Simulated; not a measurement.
# The vacancy V_Rb in Rb2PtF6 (P-3m1) at charge −1

Aim: the structure, spin and electronic states of V_Rb in Rb2PtF6 (P-3m1) with charge −1. The model is a cell of 54 host atoms with 1 Rb taken out.

Calculated with an electronic-structure code; plane-wave PAW DFT, PBEsol; relaxation and single points of a defect supercell at fixed charge in a uniform background.

### Step 1. The structure

The cell holds 53 atoms: 11 Rb, 6 Pt and 36 F. Its edges and angles: a = 10.302 Å, b = 10.302 Å, c = 9.618 Å, α = 90.0°, β = 90.0°, γ = 120.0°. It derives from Rb2PtF6 (space group P-3m1). Nearest the centre at fractional (0.333, 0.333, 0.358): F21 at 2.99 Å, F25 at 2.99 Å, F19 at 2.99 Å, F15 at 2.99 Å, F9 at 2.99 Å, F12 at 2.99 Å, F13 at 2.99 Å, F11 at 2.99 Å. The cell carries charge −1.

The host's dielectric constants go in as inputs: (2.49, 2.49, 2.36) for the electrons alone, (6.36, 6.36, 7.24) with the ions, computed on the host (DFPT, PBEsol).

The cell's shortest repeat is 9.6 Å.

### Step 2. Relaxation, PBEsol

Each atom starts 0.05 Å or so off its site in a random direction: a symmetric start keeps its symmetry, and would miss off-centre moves and Jahn–Teller distortions. Forces are taken at one point at (¼, ¼, ¼). The cell holds 1 electron more than the neutral one, with a uniform background that keeps it neutral on the whole.

Input file qm1.relax/input.yaml:

```yaml
crystal:
  lattice:
    - [8.92193332, 5.15108055, 0.0]
    - [-8.92193327, 5.15108064, 0.0]
    - [0.0, 0.0, 9.61846261]
  atoms:
    - { symbol: Rb, position: [0.0, 0.66666667, 0.35756241] }
    - { symbol: Rb, position: [0.66666667, 0.0, 0.35756241] }
    - { symbol: Rb, position: [0.0, 0.33333333, 0.14243759] }
    - { symbol: Rb, position: [0.33333333, 0.0, 0.14243759] }
    - { symbol: Rb, position: [0.66666667, 0.66666667, 0.14243759] }
    - { symbol: Pt, position: [0.0, 0.0, 0.0] }
    - { symbol: Pt, position: [0.33333333, 0.66666667, 0.0] }
    - { symbol: Pt, position: [0.66666667, 0.33333333, 0.0] }
    - { symbol: F, position: [0.0, 0.15894528, 0.39040639] }
    - { symbol: F, position: [0.33333333, 0.82561195, 0.39040639] }
    - { symbol: F, position: [0.66666667, 0.49227862, 0.39040639] }
    - { symbol: F, position: [0.17438805, 0.50772138, 0.39040639] }
    - { symbol: F, position: [0.50772138, 0.17438805, 0.39040639] }
    - { symbol: F, position: [0.84105472, 0.84105472, 0.39040639] }
    - { symbol: F, position: [0.15894528, 0.0, 0.39040639] }
    - { symbol: F, position: [0.49227862, 0.66666667, 0.39040639] }
    - { symbol: F, position: [0.82561195, 0.33333333, 0.39040639] }
    - { symbol: F, position: [0.0, 0.84105472, 0.10959361] }
    - { symbol: F, position: [0.33333333, 0.50772138, 0.10959361] }
    - { symbol: F, position: [0.66666667, 0.17438805, 0.10959361] }
    - { symbol: F, position: [0.15894528, 0.15894528, 0.10959361] }
    - { symbol: F, position: [0.49227862, 0.82561195, 0.10959361] }
    - { symbol: F, position: [0.82561195, 0.49227862, 0.10959361] }
    - { symbol: F, position: [0.17438805, 0.66666667, 0.10959361] }
    - { symbol: F, position: [0.50772138, 0.33333333, 0.10959361] }
    - { symbol: F, position: [0.84105472, 0.0, 0.10959361] }
    - { symbol: Rb, position: [0.0, 0.66666667, 0.85756241] }
    - { symbol: Rb, position: [0.33333333, 0.33333333, 0.85756241] }
    - { symbol: Rb, position: [0.66666667, 0.0, 0.85756241] }
    - { symbol: Rb, position: [0.0, 0.33333333, 0.64243759] }
    - { symbol: Rb, position: [0.33333333, 0.0, 0.64243759] }
    - { symbol: Rb, position: [0.66666667, 0.66666667, 0.64243759] }
    - { symbol: Pt, position: [0.0, 0.0, 0.5] }
    - { symbol: Pt, position: [0.33333333, 0.66666667, 0.5] }
    - { symbol: Pt, position: [0.66666667, 0.33333333, 0.5] }
    - { symbol: F, position: [0.0, 0.15894528, 0.89040639] }
    - { symbol: F, position: [0.33333333, 0.82561195, 0.89040639] }
    - { symbol: F, position: [0.66666667, 0.49227862, 0.89040639] }
    - { symbol: F, position: [0.17438805, 0.50772138, 0.89040639] }
    - { symbol: F, position: [0.50772138, 0.17438805, 0.89040639] }
    - { symbol: F, position: [0.84105472, 0.84105472, 0.89040639] }
    - { symbol: F, position: [0.15894528, 0.0, 0.89040639] }
    - { symbol: F, position: [0.49227862, 0.66666667, 0.89040639] }
    - { symbol: F, position: [0.82561195, 0.33333333, 0.89040639] }
    - { symbol: F, position: [0.0, 0.84105472, 0.60959361] }
    - { symbol: F, position: [0.33333333, 0.50772138, 0.60959361] }
    - { symbol: F, position: [0.66666667, 0.17438805, 0.60959361] }
    - { symbol: F, position: [0.15894528, 0.15894528, 0.60959361] }
    - { symbol: F, position: [0.49227862, 0.82561195, 0.60959361] }
    - { symbol: F, position: [0.82561195, 0.49227862, 0.60959361] }
    - { symbol: F, position: [0.17438805, 0.66666667, 0.60959361] }
    - { symbol: F, position: [0.50772138, 0.33333333, 0.60959361] }
    - { symbol: F, position: [0.84105472, 0.0, 0.60959361] }
  host:
    repeats: [1, 1, 2]
    atoms:
      - { symbol: Rb, position: [0.0, 0.66666667, 0.71512482] }
      - { symbol: Rb, position: [0.33333333, 0.33333333, 0.71512482] }
      # ... 25 more atoms of the perfect host
total_charge: -1
basis:
  ecutwfc: 420
  xc_grid: 2
hamiltonian:
  xc: pbesol
kpoints:
  mp_grid: { grid: [1, 1, 1], shift: [0.25, 0.25, 0.25] }
scf:
  occupations: { method: fixed }
  max_iter: 60
output:
  forces: true
  charged_corrections:
    epsilon: [2.49, 2.49, 2.36]
    static_epsilon: [6.36, 6.36, 7.24]
    defect_position: [0.333333, 0.333333, 0.355488]
relax:
  f_tol: 0.02
  max_steps: 80
  random_displacement: { amplitude: 0.05, seed: 6875 }
checkpoint:
  write: "../qm1.relax.run"
  compress: false
  write_wavefunctions: true
  write_every: 100000
```

Started as:

```console
$ dft run input.yaml --threads 4 --pin off --max-ram 6594MiB --backend cpu --events-out ev --progress --plain --runs-dir out
```

Numbers of over 12 decimals in the logs are rounded to 6 here.

The log of the run:

```text
[... repeated set-up lines and file paths are left out, and long positions are rounded to six places ...]
Engine: dft, aarch64-unknown-linux-gnu
Pseudopotentials: kind: paw
Pseudopotential: Rb, paw, valence charge 9, recommended cutoff 420 eV (normal), Rb.paw
Pseudopotential: Pt, paw, valence charge 18, recommended cutoff 420 eV (normal), Pt.paw
Pseudopotential: F, paw, valence charge 7, recommended cutoff 420 eV (normal), F.paw
Functional definition: PBEsol
  exchange = pbesol_x
  correlation = pbesol_c
Crystal: 53 atoms, lattice volume = 884.083 Å³
Basis set: ecut = 420 eV, 17277 PW (Γ), exchange–correlation on 144×144×144 points (8 copies of the dense FFT grid, shifted against one another)
Bands: 283, of which v1, the nominal top of the filled ones, is band 230 counted from 1 (229 counted from 0)
Symmetry: 1 space group operations
k-points: 1
Non-local potential: Rb, projectors of the file, l = 0: 3, l = 1: 2, l = 2: 2
Non-local potential: Pt, projectors of the file, l = 0: 3, l = 1: 2, l = 2: 2, l = 3: 1
Non-local potential: F, projectors of the file, l = 0: 2, l = 1: 2, l = 2: 1
PAW form: soft (Blöchl's): semilocal exchange-correlation on the pseudo side does not see the compensation charge
PAW frozen core: Rb, regenerated for the run's functional, and the local potential with it (the file was generated under x = pbe(κ = 0.804, μ = 0.219515), c = pbe(β = 0.066725))
PAW frozen core: Pt, regenerated for the run's functional, and the local potential with it (the file was generated under x = pbe(κ = 0.804, μ = 0.219515), c = pbe(β = 0.066725))
PAW frozen core: F, regenerated for the run's functional, and the local potential with it (the file was generated under x = pbe(κ = 0.804, μ = 0.219515), c = pbe(β = 0.066725))
PAW one-centre angular grid: Rb, 110 points (default); XC on 64 Gauss nodes
PAW one-centre angular grid: Pt, 590 points (default); XC on 64 Gauss nodes
PAW one-centre angular grid: F, 110 points (default); XC on 64 Gauss nodes
Initial density: superposition of atomic densities (neutral atoms scaled as one to the charged cell's electrons: chi_scale 0, normalization atom), corrected by the library's trained network
Initial wavefunctions: pseudopotential atomic-orbital guess
Functional: x = pbesol(κ = 0.804, μ = 0.123457), c = pbesol(β = 0.046)
SCF iter   1: F=—  HF=-138512.562928 eV  |F-HF|=—  |Δ(HF+E_count)|=         —  Δρ=1.64e-2  dr2=1.42e0  ethr=1.77e-3  ⟨swp⟩=5.0  Hψ=859  notcnv=0  defer=50
preconditioner: auto → Resta (q_TF=auto, 2.447 Å⁻¹)  ε∞=3.6  [insulator: Δε(μ)=2.493 eV  Ē_g=15.870 eV  n_scr=216 (ndim 8)  ℏωp=25.3 eV  f_vac=0.133  ε∞_Penn≈3.6]
SCF iter   2: F=—  HF=-138512.174183 eV  |F-HF|=—  |Δ(HF+E_count)|=   3.89e-1  Δρ=4.06e-3  dr2=1.37e-1  ethr=3.09e-4  ⟨swp⟩=2.0  Hψ=504  notcnv=0  defer=47
SCF iter   3: F=—  HF=-138512.151043 eV  |F-HF|=—  |Δ(HF+E_count)|=   2.31e-2  Δρ=1.32e-3  dr2=1.68e-2  ethr=2.98e-5  ⟨swp⟩=2.0  Hψ=365  notcnv=0  defer=51
SCF iter   4: F=—  HF=-138512.151164 eV  |F-HF|=—  |Δ(HF+E_count)|=   1.21e-4  Δρ=5.69e-4  dr2=3.71e-3  ethr=3.66e-6  ⟨swp⟩=3.0  Hψ=445  notcnv=0  defer=51
SCF iter   5: F=—  HF=-138512.151374 eV  |F-HF|=—  |Δ(HF+E_count)|=   2.09e-4  Δρ=2.82e-4  dr2=6.70e-4  ethr=8.07e-7  ⟨swp⟩=2.0  Hψ=444  notcnv=0  defer=51
SCF iter   6: F=—  HF=-138512.151306 eV  |F-HF|=—  |Δ(HF+E_count)|=   6.77e-5  Δρ=1.16e-4  dr2=1.27e-4  ethr=1.46e-7  ⟨swp⟩=2.0  Hψ=428  notcnv=0  defer=50
SCF iter   7: F=—  HF=-138512.151307 eV  |F-HF|=—  |Δ(HF+E_count)|=   1.13e-6  Δρ=3.16e-5  dr2=1.42e-5  ethr=2.76e-8  ⟨swp⟩=2.0  Hψ=356  notcnv=0  defer=50
SCF iter   8: F=-138512.151303 eV  HF=-138512.151308 eV  |F-HF|=5.09e-6  |Δ(HF+E_count)|=   9.72e-7  Δρ=3.14e-5  dr2=6.22e-6  ethr=2.17e-9  ⟨swp⟩=4.0  Hψ=898  notcnv=0
SCF 1 converged in 8 iterations: F = -138512.151303 eV  dr2 = 6.22e-6
  greatest PAW one-centre occupation: 1.000 electrons in one spin orbital (limit 2), on the Pt atom at site 34 (counted from 0), in its partial waves of l = 0
relax step   1: F+E_penalty+E_count = -138512.15130283 eV  Δ(F+E_penalty+E_count) = +0.000e0 eV  max|allowed force component| = 3.215e0 eV/Å  Δτ_max = 0.0000 Å  (8 SCF iters, dr2 threshold 1.00e-5 eV, accepted)
[... the SCF cycles and remarks between the steps are left out from here to the last step ...]
relax step   2: F+E_penalty+E_count = -138513.00433723 eV  Δ(F+E_penalty+E_count) = -8.530e-1 eV  max|allowed force component| = 4.948e-1 eV/Å  Δτ_max = 0.1998 Å  (7 SCF iters, dr2 threshold 1.00e-4 eV, accepted)
relax step   3: F+E_penalty+E_count = -138513.09042808 eV  Δ(F+E_penalty+E_count) = -8.609e-2 eV  max|allowed force component| = 1.760e-1 eV/Å  Δτ_max = 0.1044 Å  (8 SCF iters, dr2 threshold 1.53e-5 eV, accepted)
relax step   4: F+E_penalty+E_count = -138513.10330209 eV  Δ(F+E_penalty+E_count) = -1.287e-2 eV  max|allowed force component| = 9.838e-3 eV/Å  Δτ_max = 0.0394 Å  (7 SCF iters, dr2 threshold 1.94e-6 eV, accepted)
iter 1 solved again at ethr=1.70e-10 eV; its pass at ethr=3.10e-3 eV (dr2=7.82e-7 eV) is discarded
SCF iter   1: F=—  HF=-138513.103428 eV  |F-HF|=—  |Δ(HF+E_count)|=         —  Δρ=1.01e-5  dr2=7.83e-7  ethr=1.70e-10  ⟨swp⟩=1.0  Hψ=709  notcnv=0  defer=41
SCF iter   2: F=—  HF=-138513.103302 eV  |F-HF|=—  |Δ(HF+E_count)|=   1.26e-4  Δρ=4.29e-6  dr2=2.11e-7  ethr=1.70e-10  ⟨swp⟩=2.0  Hψ=448  notcnv=0  defer=41
SCF iter   3: F=-138513.103302 eV  HF=-138513.103302 eV  |F-HF|=2.01e-8  |Δ(HF+E_count)|=   1.95e-8  Δρ=2.06e-6  dr2=8.51e-8  ethr=2.17e-11  ⟨swp⟩=3.0  Hψ=712  notcnv=0
SCF 5 converged in 3 iterations: F = -138513.103302 eV  dr2 = 8.51e-8
relax step   5: F+E_penalty+E_count = -138513.10330246 eV  Δ(F+E_penalty+E_count) = -3.610e-7 eV  max|allowed force component| = 9.845e-3 eV/Å  Δτ_max = 0.0000 Å  (3 SCF iters, accepted)
NSCF: frozen V_eff on 1 k-points
the band table was solved once a step of the walk had ended and its energy, with any forces and stress, was formed, with the checks that follow a solve (1154 applications of the Hamiltonian). They found nothing against the state; [...]
SCF converged after 3 iterations
Free energy (F): -138513.103302 eV
Harris-Foulkes:  -138513.103302 eV  (|F-HF|=2.01e-8)
Internal energy: -138513.103302 eV  (E = F + TS)
E sigma→0 (E₀):  -138513.103302 eV
Fermi energy:    3.848088 eV
--- Per-component energies (eV) ---
  E_band       = -4779.805545
  E_kinetic    = 13328.303256
  E_local      = -50597.290597  (includes V_loc(G=0)·N_el)
  E_nonlocal   = 5798.312661
  E_hartree    = 19075.205436
  E_xc         = -5804.378249
  E_vxc        = -6949.825400  (∫ρ·V_xc dr)
  E_paw        = -91115.517101  (= ΣΔE_a)
  E_vpaw       = -4509.789335  (= ΣTr[D̂ρ^β])
  E_aug_tail   = 0.072800  (compensation charges beyond the density's cutoff)
  E_ewald      = -29202.421708
  E_core_change = 4.610200  (= ΣΔE_core)
  E_smearing   = -0.000000  (= −TS)
  E_closure    = -0.000000  (closes the sum)
  E_deformation_potential = -12.632019  (in the stress; not in F)
  Σ components = -138513.103302   (vs F -138513.103302, Δ=0.00e0)
--- Forces (eV/Å), atoms counted from 1 ---
  atom   1  Rb     0.00014709     0.00011821     0.00533006
  atom   2  Rb     0.00018747    -0.00018583     0.00506825
  [... 6 atoms left out ...]
  atom   9  F      0.00119645     0.00435792     0.00610375
  [... 1 atom left out ...]
  atom  11  F     -0.00342508    -0.00478715     0.00585498
  atom  12  F      0.00443338    -0.00129243     0.00471002
  atom  13  F     -0.00373064    -0.00120840     0.00491301
  [... 1 atom left out ...]
  atom  15  F     -0.00175719     0.00439832     0.00489872
  atom  16  F      0.00257336    -0.00268004     0.00672960
  [... 2 atoms left out ...]
  atom  19  F     -0.00063338     0.00141821    -0.00756131
  [... 1 atom left out ...]
  atom  21  F      0.00005415    -0.00084863    -0.00833124
  [... 3 atoms left out ...]
  atom  25  F      0.00089067    -0.00111316    -0.00672317
  [... 22 atoms left out ...]
  atom  48  F      0.00009976     0.00706451    -0.00387399
  [... 5 atoms left out ...]
  max |Σ_I F_I| component: 1.70e-4 eV/Å
--- Charged-cell corrections in eV (Makov–Payne, q = -1.000 e, ε = [6.360, 6.360, 7.240]) ---
  F (periodic)     = -138513.103302  (uncorrected; the corrections below are reported, never added to it)
  E_corr1          = +0.322786  (monopole, q²α_M/2ε̄L, of the cell on which ε is isotropic)
  F Makov-Payne    = -138512.780517  (F + E_corr1; no measured alignment; for a localised charge, not one spread in a band: unchecked)
  no potential alignment in this run, which stands beside a crystal: run the host's input off dft write-host-input, and read the two finished runs by dft place-levels (neither reads a slab, a wire or a sheet, whose cell leaves a vacuum)
--- Band table (eV) ---
  k-point 0: bands = ["-95.1594", "-95.1587", "-95.1587", "-95.0898", [... 275 left out ...] "13.9518", "13.9536", "14.0474", "14.0686"]
--- Relaxed structure (5 steps of the walk, 5 accepted, 0 SCFs on fresh bases) ---
  F+E_penalty+E_count = -138513.10330246 eV   max|allowed force component| = 9.845e-3 eV/Å
  atoms:
    - { symbol: Rb, position: [-0.000956, 0.666584, 0.354162] }
    - { symbol: Rb, position: [0.665658, -0.000112, 0.354198] }
    [... 6 atoms left out ...]
    - { symbol: F, position: [-0.012439, 0.149477, 0.392724] }
    [... 1 atom left out ...]
    - { symbol: F, position: [0.677504, 0.494489, 0.392690] }
    - { symbol: F, position: [0.171219, 0.517092, 0.392419] }
    - { symbol: F, position: [0.516191, 0.172351, 0.392543] }
    [... 1 atom left out ...]
    - { symbol: F, position: [0.148527, -0.011782, 0.392872] }
    - { symbol: F, position: [0.493331, 0.677887, 0.392500] }
    [... 2 atoms left out ...]
    - { symbol: F, position: [0.332286, 0.512151, 0.103799] }
    [... 1 atom left out ...]
    - { symbol: F, position: [0.153105, 0.153881, 0.104410] }
    [... 3 atoms left out ...]
    - { symbol: F, position: [0.511761, 0.333498, 0.103850] }
    [... 22 atoms left out ...]
    - { symbol: F, position: [0.147108, 0.147943, 0.617017] }
    [... 5 atoms left out ...]
```

Run time: 48 s. Hardware: 4 threads of Arm Neoverse V2, shared host; peak memory 1.7 GiB; 3 min of CPU time.

Step by step:

```csv
step,energy less that of the first step (eV),largest force component (eV/Å)
1,0.0000,3.2149
2,-0.8530,0.4949
3,-0.9391,0.1760
4,-0.9520,0.0098
5,-0.9520,0.0098
```

The atoms that moved most (Å, from the sites as typed, ahead of the random displacement, the mean shift of all atoms taken out):

```csv
atom,dx,dy,dz,length
Rb4,-0.163,0.095,0.135,0.232
Rb3,0.162,0.093,0.135,0.231
Rb5,0.000,-0.186,0.134,0.230
F48,0.000,-0.112,0.074,0.135
F46,-0.097,0.054,0.070,0.131
F52,0.093,0.056,0.071,0.130
F15,0.020,-0.109,0.026,0.114
F11,0.084,0.072,0.025,0.114
```

The largest force component ends at 0.0098 eV/Å, within the tolerance of 0.02 eV/Å. The energy fell by 0.95 eV, counted from the randomly displaced start.

The atoms nearest to the centre after the run:

```csv
atom,distance (Å)
F25,3.055
F21,3.060
F19,3.061
F13,3.088
F11,3.091
F16,3.095
F15,3.100
F9,3.105
F12,3.106
F52,3.132
F46,3.140
F48,3.145
```

(Part 1 of 2 ends here.)

[Logs are printed without paths, hosts, clocks, repeated set-up lines and the standing remarks that a program may print on its own settings, such as how far it seeks lower states.]

[Hosts, paths, dates, database ids (printed as entryN), source tags and the programs' standing remarks are cut or masked in the printed files.]

[A defect's name tells the site on which it was built; relaxed atoms can leave that site.]

[For some hosts the program warned that the k-mesh of the response run may be too coarse for force constants and the static dielectric constant; such warnings are not shown here.]
